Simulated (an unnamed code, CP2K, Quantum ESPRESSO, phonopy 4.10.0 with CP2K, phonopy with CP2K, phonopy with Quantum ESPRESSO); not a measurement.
# BP (P6_3mc): what a setting does to phonons from forces, part 2 of 2

Which setting is enough for the force constants of BP (P6_3mc)?

Quantum ESPRESSO 7.5; DFT LDA, scalar-relativistic, plane waves, JTH PAW pseudopotentials (first level; the others are named where they enter).

So far, highest optical zone-centre mode (no LO-TO term) (cm⁻¹): step 5 (from forces to phonons, Quantum ESPRESSO LDA (own cell)) 819; step 7 (from forces to phonons, k mesh 12×12×5, LDA, phonopy 4.10.0 with CP2K) 940.

## 10. Force constants by phonopy, k mesh 3×3×1

Level of this step: DFT LDA, Gaussian and plane waves, SZV-MOLOPT-SR-GTH basis, GTH pseudopotentials (phonopy 4.10.0 with CP2K).

phonons.py

```python
import numpy as np
import phonopy

ph = phonopy.load('phonopy_disp.yaml', produce_fc=False, is_nac=False)
f = np.load('forces.npy')
ph.forces = f - f.mean(axis=1, keepdims=True)
ph.produce_force_constants()
ph.symmetrize_force_constants()
ph.run_qpoints([[0, 0, 0]])
print('THz', np.round(ph.qpoints.frequencies[0], 3))
ph.set_irreps([0, 0, 0], degeneracy_tolerance=0.05)
ph.show_irreps()
```

Run with:

```console
> python phonons.py
```

What it wrote:

```text
THz [-0.     0.     0.     5.111  5.111 16.67  25.47  29.08  29.08  29.391
 29.391 30.286]

-------------------------------
  Irreducible representations
-------------------------------
q-point: [0. 0. 0.]
Point group: 6mm
Point group at q-point: 6mm

Original rotation matrices:

     1         2         3         4         5         6
 --------  --------  --------  --------  --------  --------
  1  0  0   1 -1  0   0 -1  0  -1  0  0  -1  1  0   0  1  0
  0  1  0   1  0  0   1 -1  0   0 -1  0  -1  0  0  -1  1  0
  0  0  1   0  0  1   0  0  1   0  0  1   0  0  1   0  0  1

     7         8         9        10        11        12
 --------  --------  --------  --------  --------  --------
[...]
Transformation matrix:

 1.000  0.000  0.000
 0.000  1.000  0.000
 0.000  0.000  1.000

Rotation matrices after transformation matrix:

     E        C6        C3        C2        C3        C6
 --------  --------  --------  --------  --------  --------
[...]
sgd       sgv       sgd       sgv       sgd       sgv
 --------  --------  --------  --------  --------  --------
[...]
1  0  0   1 -1  0   0 -1  0  -1  0  0  -1  1  0   0  1  0
  0  0  1   0  0  1   0  0  1   0  0  1   0  0  1   0  0  1

Character table:

  1 (  -0.000): Not found. Try adjusting tolerance value in IRREPS.
    ( 3,   0.0) ( 2,   0.0) ( 0,   0.0) ( 1, 180.0) ( 0,   0.0) ( 2,   0.0)
    ( 1,   0.0) ( 1,   0.0) ( 1,   0.0) ( 1,   0.0) ( 1,   0.0) ( 1,   0.0)

  4 (   5.111): E2
    ( 2,   0.0) ( 1, 180.0) ( 1, 180.0) ( 2,   0.0) ( 1, 180.0) ( 1, 180.0)
[...]
6 (  16.670): B1
[...]
7 (  25.470): B1
[...]
8 (  29.080): E1
[...]
10 (  29.391): E2
[...]
12 (  30.286): A1
    ( 1,   0.0) ( 1,   0.0) ( 1,   0.0) ( 1,   0.0) ( 1,   0.0) ( 1,   0.0)
    ( 1,   0.0) ( 1,   0.0) ( 1,   0.0) ( 1,   0.0) ( 1,   0.0) ( 1,   0.0)
```

The highest optical mode goes from 819 cm⁻¹ in the first run to 1010 cm⁻¹ in the same cell.

## 11. Side by side: Quantum ESPRESSO LDA JTH PAW 40 (own cell) and CP2K LDA SZV-MOLOPT-SR-GTH 800, k 3x3x1

Modes are paired by rank here, not by symmetry.

Worked out from the results:

```
root-mean-square difference : 138.7 cm⁻¹
largest difference          : 191.2 cm⁻¹
```

Mode numbers are those of the first run; the acoustic modes at Γ are left out. Frequencies side by side, by row:

```csv
q (reciprocal lattice),mode,Quantum ESPRESSO LDA JTH PAW 40 (own cell) (cm⁻¹),"CP2K LDA SZV-MOLOPT-SR-GTH 800, k 3x3x1 (cm⁻¹)"
0 0 0,4,212.7,170.5
0 0 0,5,212.7,170.5
0 0 0,6,520.2,556
0 0 0,7,776.5,849.6
0 0 0,8,781.5,970
0 0 0,9,781.5,970
0 0 0,10,809,980.4
0 0 0,11,819,980.4
0 0 0,12,819,1010
```

The largest difference on the solved modes is 191.2 cm⁻¹, 23 % of the first level's highest frequency, between 819 and 1010 cm⁻¹ as paired by rank.

## 12. Forces on displaced atoms, k mesh 4×4×2

forces.py

```python
import os
import numpy as np
from ase.io import read, write
from ase.units import Rydberg
from ase.calculators.cp2k import CP2K
from glob import glob

INP = '''&FORCE_EVAL
 &DFT
  &XC
   &XC_FUNCTIONAL PADE
   &END
  &END
  &MGRID
   REL_CUTOFF 60
  &END
  &QS
   EPS_DEFAULT 1E-12
  &END
  &KPOINTS
   SCHEME MONKHORST-PACK 4 4 2
   GAMMA_CENTERED T
  &END
  &SCF
   EPS_SCF 2E-8
   SCF_GUESS ATOMIC
   ADDED_MOS 8
   &DIAGONALIZATION
   &END
   &MIXING
    METHOD BROYDEN_MIXING
    ALPHA 0.2
    NBUFFER 10
   &END
   &SMEAR
    METHOD FERMI_DIRAC
    ELECTRONIC_TEMPERATURE 300
   &END
  &END
 &END
&END'''

def calculator(label):
    return CP2K(command='mpirun -n 2 cp2k.psmp -s', label=label, xc=None, basis_set='SZV-MOLOPT-SR-GTH', basis_set_file='BASIS_MOLOPT',
                potential_file='GTH_POTENTIALS', pseudo_potential='GTH-PADE', cutoff=800 * Rydberg, max_scf=200,
                stress_tensor=False, print_level='MEDIUM', inp=INP)

forces = []
for name in sorted(glob('POSCAR-*')):
    atoms = read(name, format='vasp')
    atoms.calc = calculator(name.replace('POSCAR', 'disp'))
    forces.append(atoms.get_forces())
    print(name, 'energy', round(atoms.get_potential_energy(), 6), 'eV  largest force', round(float(abs(forces[-1]).max()), 5), 'eV/A', flush=True)
    atoms.calc.close()
np.save('forces.npy', np.array(forces))
```

POSCAR

```
B  P 
 1.0000000000000000
     3.1578101190946608    0.0000000000000000    0.0000000000000000
    -1.5789050845473305    2.7347437690297829    0.0000000000000000
     0.0000000000000000    0.0000000000000000    5.2392564999999998
 B   P  
   2   2
Direct
  0.6666666666666667  0.3333333333333334  0.5004592000000000
  0.3333333333333334  0.6666666666666667  0.0004591999999999
  0.6666666666666667  0.3333333333333334  0.8745407999999999
  0.3333333333333334  0.6666666666666667  0.3745408000000000
```

displace.py

```python
import phonopy
from phonopy.interface.calculator import read_crystal_structure, write_supercells_with_displacements

cell, info = read_crystal_structure('POSCAR', interface_mode='vasp')
ph = phonopy.Phonopy(cell, supercell_matrix=[1, 1, 1], primitive_matrix='P')
ph.generate_displacements(distance=0.02)
write_supercells_with_displacements('vasp', ph.supercell, ph.supercells_with_displacements)
ph.save('phonopy_disp.yaml')
print(len(ph.supercells_with_displacements), 'displaced supercells of', len(ph.supercell), 'atoms')
```

Run with:

```console
> python displace.py
> python forces.py
```

What it wrote:

```text
POSCAR-001 energy -513.766815 eV  largest force 0.38674 eV/A
POSCAR-002 energy -513.762639 eV  largest force 0.61576 eV/A
POSCAR-003 energy -513.762076 eV  largest force 0.6787 eV/A
POSCAR-004 energy -513.766269 eV  largest force 0.44659 eV/A
```

The largest force components lie between 0.39 and 0.68 eV/Å.

## 13. Force constants by phonopy, k mesh 4×4×2

phonons.py is that of step 10.

Run with:

```console
> python phonons.py
```

What it wrote:

```text
THz [-0.    -0.     0.     7.419  7.419 17.733 27.175 27.175 27.185 28.07
 28.568 28.568]

-------------------------------
  Irreducible representations
-------------------------------
q-point: [0. 0. 0.]
Point group: 6mm
Point group at q-point: 6mm

Original rotation matrices:

     1         2         3         4         5         6
 --------  --------  --------  --------  --------  --------
  1  0  0   1 -1  0   0 -1  0  -1  0  0  -1  1  0   0  1  0
  0  1  0   1  0  0   1 -1  0   0 -1  0  -1  0  0  -1  1  0
  0  0  1   0  0  1   0  0  1   0  0  1   0  0  1   0  0  1

     7         8         9        10        11        12
 --------  --------  --------  --------  --------  --------
[...]
Transformation matrix:

 1.000  0.000  0.000
 0.000  1.000  0.000
 0.000  0.000  1.000

Rotation matrices after transformation matrix:

     E        C6        C3        C2        C3        C6
 --------  --------  --------  --------  --------  --------
[...]
sgd       sgv       sgd       sgv       sgd       sgv
 --------  --------  --------  --------  --------  --------
[...]
1  0  0   1 -1  0   0 -1  0  -1  0  0  -1  1  0   0  1  0
  0  0  1   0  0  1   0  0  1   0  0  1   0  0  1   0  0  1

Character table:

  1 (  -0.000): Not found. Try adjusting tolerance value in IRREPS.
    ( 3,   0.0) ( 2,   0.0) ( 0,   0.0) ( 1, 180.0) ( 0,   0.0) ( 2,   0.0)
    ( 1,   0.0) ( 1,   0.0) ( 1,   0.0) ( 1,   0.0) ( 1,   0.0) ( 1,   0.0)

  4 (   7.419): E2
    ( 2,   0.0) ( 1, 180.0) ( 1, 180.0) ( 2,   0.0) ( 1, 180.0) ( 1, 180.0)
[...]
6 (  17.733): B1
[...]
7 (  27.175): Not found. Try adjusting tolerance value in IRREPS.
[...]
10 (  28.070): A1
[...]
11 (  28.568): E1
    ( 2,   0.0) ( 1,   0.0) ( 1, 180.0) ( 2, 180.0) ( 1, 180.0) ( 1,   0.0)
    ( 0,   0.0) ( 0,   0.0) ( 0,   0.0) ( 0,   0.0) ( 0,   0.0) ( 0,   0.0)
```

The highest optical mode goes from 819 cm⁻¹ in the first run to 953 cm⁻¹ in the same cell.

## 14. The two compared: Quantum ESPRESSO LDA JTH PAW 40 (own cell) and CP2K LDA SZV-MOLOPT-SR-GTH 800, k 4x4x2

Modes are paired by rank here, not by symmetry.

Numbers from this step:

```
root-mean-square difference : 109.4 cm⁻¹
largest difference          : 133.9 cm⁻¹
```

Mode numbers are those of the first run; the acoustic modes at Γ are left out. Frequencies side by side, by row:

```csv
q (reciprocal lattice),mode,Quantum ESPRESSO LDA JTH PAW 40 (own cell) (cm⁻¹),"CP2K LDA SZV-MOLOPT-SR-GTH 800, k 4x4x2 (cm⁻¹)"
0 0 0,4,212.7,247.5
0 0 0,5,212.7,247.5
0 0 0,6,520.2,591.5
0 0 0,7,776.5,906.5
0 0 0,8,781.5,906.5
0 0 0,9,781.5,906.8
0 0 0,10,809,936.3
0 0 0,11,819,952.9
0 0 0,12,819,952.9
```

The largest difference on the solved modes is 133.9 cm⁻¹, 16 % of the first level's highest frequency, between 819 and 953 cm⁻¹ as paired by rank.

## 15. Displaced cells, k mesh 7×7×3

forces.py: that of step 12 with these lines changed.

```diff
@@ -20,3 +20,3 @@
   &KPOINTS
-   SCHEME MONKHORST-PACK 4 4 2
+   SCHEME MONKHORST-PACK 7 7 3
    GAMMA_CENTERED T
```

POSCAR is that of step 12.

displace.py is that of step 12.

Run with:

```console
> python displace.py
> python forces.py
```

What it wrote:

```text
POSCAR-001 energy -513.889676 eV  largest force 0.32629 eV/A
POSCAR-002 energy -513.883565 eV  largest force 0.66844 eV/A
POSCAR-003 energy -513.882985 eV  largest force 0.73276 eV/A
POSCAR-004 energy -513.889113 eV  largest force 0.38753 eV/A
```

The largest force components lie between 0.33 and 0.73 eV/Å.

## 16. Force constants by phonopy, k mesh 7×7×3

phonons.py is that of step 13.

Run with:

```console
> python phonons.py
```

What it wrote:

```text
THz [-0.    -0.     0.     7.602  7.602 17.769 26.84  26.84  27.184 27.823
 28.198 28.198]

-------------------------------
  Irreducible representations
-------------------------------
q-point: [0. 0. 0.]
Point group: 6mm
Point group at q-point: 6mm

Original rotation matrices:

     1         2         3         4         5         6
 --------  --------  --------  --------  --------  --------
  1  0  0   1 -1  0   0 -1  0  -1  0  0  -1  1  0   0  1  0
  0  1  0   1  0  0   1 -1  0   0 -1  0  -1  0  0  -1  1  0
  0  0  1   0  0  1   0  0  1   0  0  1   0  0  1   0  0  1

     7         8         9        10        11        12
 --------  --------  --------  --------  --------  --------
[...]
Transformation matrix:

 1.000  0.000  0.000
 0.000  1.000  0.000
 0.000  0.000  1.000

Rotation matrices after transformation matrix:

     E        C6        C3        C2        C3        C6
 --------  --------  --------  --------  --------  --------
[...]
sgd       sgv       sgd       sgv       sgd       sgv
 --------  --------  --------  --------  --------  --------
[...]
1  0  0   1 -1  0   0 -1  0  -1  0  0  -1  1  0   0  1  0
  0  0  1   0  0  1   0  0  1   0  0  1   0  0  1   0  0  1

Character table:

  1 (  -0.000): Not found. Try adjusting tolerance value in IRREPS.
    ( 3,   0.0) ( 2,   0.0) ( 0,   0.0) ( 1, 180.0) ( 0,   0.0) ( 2,   0.0)
    ( 1,   0.0) ( 1,   0.0) ( 1,   0.0) ( 1,   0.0) ( 1,   0.0) ( 1,   0.0)

  4 (   7.602): E2
    ( 2,   0.0) ( 1, 180.0) ( 1, 180.0) ( 2,   0.0) ( 1, 180.0) ( 1, 180.0)
[...]
6 (  17.769): B1
[...]
7 (  26.840): E2
[...]
9 (  27.184): B1
[...]
10 (  27.823): A1
[...]
11 (  28.198): E1
    ( 2,   0.0) ( 1,   0.0) ( 1, 180.0) ( 2, 180.0) ( 1, 180.0) ( 1,   0.0)
    ( 0,   0.0) ( 0,   0.0) ( 0,   0.0) ( 0,   0.0) ( 0,   0.0) ( 0,   0.0)
```

The highest optical mode goes from 819 cm⁻¹ in the first run to 941 cm⁻¹ in the same cell.

## 17. The two compared: Quantum ESPRESSO LDA JTH PAW 40 (own cell) and CP2K LDA SZV-MOLOPT-SR-GTH 800, k 7x7x3

Modes are paired by rank here, not by symmetry.

Worked out from the results:

- root-mean-square difference: 102.8 cm⁻¹
- largest difference: 125.2 cm⁻¹

Mode numbers are those of the first run; the acoustic modes at Γ are left out. Frequencies side by side, by row:

```csv
q (reciprocal lattice),mode,Quantum ESPRESSO LDA JTH PAW 40 (own cell) (cm⁻¹),"CP2K LDA SZV-MOLOPT-SR-GTH 800, k 7x7x3 (cm⁻¹)"
0 0 0,4,212.7,253.6
0 0 0,5,212.7,253.6
0 0 0,6,520.2,592.7
0 0 0,7,776.5,895.3
0 0 0,8,781.5,895.3
0 0 0,9,781.5,906.8
0 0 0,10,809,928.1
0 0 0,11,819,940.6
0 0 0,12,819,940.6
```

The largest difference on the solved modes is 125.2 cm⁻¹, 15 % of the first level's highest frequency, between 782 and 907 cm⁻¹ as paired by rank.

## 18. Displaced cells, k mesh 9×9×4

forces.py: that of step 15 with these lines changed.

```diff
@@ -20,3 +20,3 @@
   &KPOINTS
-   SCHEME MONKHORST-PACK 7 7 3
+   SCHEME MONKHORST-PACK 9 9 4
    GAMMA_CENTERED T
```

POSCAR is that of step 15.

displace.py is that of step 15.

Run with:

```console
> python displace.py
> python forces.py
```

What it wrote:

```text
POSCAR-001 energy -513.895176 eV  largest force 0.32779 eV/A
POSCAR-002 energy -513.889151 eV  largest force 0.66496 eV/A
POSCAR-003 energy -513.88857 eV  largest force 0.72931 eV/A
POSCAR-004 energy -513.894613 eV  largest force 0.38906 eV/A
```

The largest force components lie between 0.33 and 0.73 eV/Å.

## 19. Force constants by phonopy, k mesh 9×9×4

phonons.py is that of step 16.

Run with:

```console
> python phonons.py
```

What it wrote:

```text
THz [-0.    -0.     0.     7.606  7.606 17.776 26.827 26.827 27.194 27.746
 28.183 28.183]

-------------------------------
  Irreducible representations
-------------------------------
q-point: [0. 0. 0.]
Point group: 6mm
Point group at q-point: 6mm

Original rotation matrices:

     1         2         3         4         5         6
 --------  --------  --------  --------  --------  --------
  1  0  0   1 -1  0   0 -1  0  -1  0  0  -1  1  0   0  1  0
  0  1  0   1  0  0   1 -1  0   0 -1  0  -1  0  0  -1  1  0
  0  0  1   0  0  1   0  0  1   0  0  1   0  0  1   0  0  1

     7         8         9        10        11        12
 --------  --------  --------  --------  --------  --------
[...]
Transformation matrix:

 1.000  0.000  0.000
 0.000  1.000  0.000
 0.000  0.000  1.000

Rotation matrices after transformation matrix:

     E        C6        C3        C2        C3        C6
 --------  --------  --------  --------  --------  --------
[...]
sgd       sgv       sgd       sgv       sgd       sgv
 --------  --------  --------  --------  --------  --------
[...]
1  0  0   1 -1  0   0 -1  0  -1  0  0  -1  1  0   0  1  0
  0  0  1   0  0  1   0  0  1   0  0  1   0  0  1   0  0  1

Character table:

  1 (   0.000): Not found. Try adjusting tolerance value in IRREPS.
    ( 3,   0.0) ( 2,   0.0) ( 0,   0.0) ( 1, 180.0) ( 0,   0.0) ( 2,   0.0)
    ( 1,   0.0) ( 1,   0.0) ( 1,   0.0) ( 1,   0.0) ( 1,   0.0) ( 1,   0.0)

  4 (   7.606): E2
    ( 2,   0.0) ( 1, 180.0) ( 1, 180.0) ( 2,   0.0) ( 1, 180.0) ( 1, 180.0)
[...]
6 (  17.776): B1
[...]
7 (  26.827): E2
[...]
9 (  27.194): B1
[...]
10 (  27.746): A1
[...]
11 (  28.183): E1
    ( 2,   0.0) ( 1,   0.0) ( 1, 180.0) ( 2, 180.0) ( 1, 180.0) ( 1,   0.0)
    ( 0,   0.0) ( 0,   0.0) ( 0,   0.0) ( 0,   0.0) ( 0,   0.0) ( 0,   0.0)
```

The highest optical mode goes from 819 cm⁻¹ in the first run to 940 cm⁻¹ in the same cell.

## 20. The two compared: Quantum ESPRESSO LDA JTH PAW 40 (own cell) and CP2K LDA SZV-MOLOPT-SR-GTH 800, k 9x9x4

Modes are paired by rank here, not by symmetry.

Numbers from this step:

- root-mean-square difference: 102.3 cm⁻¹
- largest difference: 125.6 cm⁻¹

Mode numbers are those of the first run; the acoustic modes at Γ are left out. Frequencies side by side, by row:

```csv
q (reciprocal lattice),mode,Quantum ESPRESSO LDA JTH PAW 40 (own cell) (cm⁻¹),"CP2K LDA SZV-MOLOPT-SR-GTH 800, k 9x9x4 (cm⁻¹)"
0 0 0,4,212.7,253.7
0 0 0,5,212.7,253.7
0 0 0,6,520.2,592.9
0 0 0,7,776.5,894.9
0 0 0,8,781.5,894.9
0 0 0,9,781.5,907.1
0 0 0,10,809,925.5
0 0 0,11,819,940.1
0 0 0,12,819,940.1
```

The largest difference on the solved modes is 125.6 cm⁻¹, 15 % of the first level's highest frequency, between 782 and 907 cm⁻¹ as paired by rank.

## 21. The ladder

Results are set side by side.

Optical modes at the zone centre, no LO-TO term. Levels:

```csv
level,volume (Å³/atom),highest (cm⁻¹),median (cm⁻¹),lowest optical (cm⁻¹),imaginary modes
Quantum ESPRESSO LDA JTH PAW 40 (own cell),11.31,819,781.5,212.7,0
"CP2K LDA SZV-MOLOPT-SR-GTH 800, k 12x12x5",11.31,940,894.7,253.7,0
"CP2K LDA SZV-MOLOPT-SR-GTH 800, k 3x3x1",11.31,1010,970,170.5,0
"CP2K LDA SZV-MOLOPT-SR-GTH 800, k 4x4x2",11.31,952.9,906.5,247.5,0
"CP2K LDA SZV-MOLOPT-SR-GTH 800, k 7x7x3",11.31,940.6,895.3,253.6,0
"CP2K LDA SZV-MOLOPT-SR-GTH 800, k 9x9x4",11.31,940.1,894.9,253.7,0
```

The highest mode spans 819.0 to 1010.2 cm⁻¹ over the rows.

## 22. Outcome

```json
{
 "space group after relaxation": "P6_3mc",
 "highest and lowest optical mode, Quantum ESPRESSO LDA JTH PAW 40 (own cell)": "819 and 213 cm⁻¹",
 "highest and lowest optical mode, CP2K LDA SZV-MOLOPT-SR-GTH 800, k 12x12x5": "940 and 254 cm⁻¹",
 "highest and lowest optical mode, CP2K LDA SZV-MOLOPT-SR-GTH 800, k 3x3x1": "1010 and 170 cm⁻¹",
 "highest and lowest optical mode, CP2K LDA SZV-MOLOPT-SR-GTH 800, k 4x4x2": "953 and 248 cm⁻¹",
 "highest and lowest optical mode, CP2K LDA SZV-MOLOPT-SR-GTH 800, k 7x7x3": "941 and 254 cm⁻¹",
 "highest and lowest optical mode, CP2K LDA SZV-MOLOPT-SR-GTH 800, k 9x9x4": "940 and 254 cm⁻¹",
 "highest optical zone-centre mode (no LO-TO term) (first level)": "819.0 cm⁻¹"
}
```

**Reading.** Beside k 12x12x5, k 7x7x3 and k 9x9x4 hold all modes within the tolerance of 8 cm⁻¹, while k 3x3x1 moves one by 83.2 cm⁻¹. Against the plane-wave reference k 12x12x5 misses by 12 % of its highest frequency (root mean square), an offset that the series doesn't resolve (program, basis, potentials). With Quantum ESPRESSO LDA the optical modes of BP at the zone centre run from 213 to 819 cm⁻¹, so it is stable at Γ. Without the LO-TO term the highest polar mode is the transverse one. No row of the table has an imaginary mode at the zone centre; other wavevectors were not solved. All members share one cell. These are harmonic frequencies at zero temperature: anharmonic shifts and linewidths and thermal expansion are left out. The unnamed code's run uses PAW files made for PBE under another functional. The structure comes from a database and need not be the phase that is stable at ambient conditions.

[Host names and launcher messages were left out of these logs when they were recorded.]

[Logs are printed without paths, hosts, clocks, repeated set-up lines and the standing remarks that a program may print on its own settings, such as how far it seeks lower states.]

[Hosts, paths, dates, database ids (printed as entryN), source tags and the programs' standing remarks are cut or masked in the printed files.]
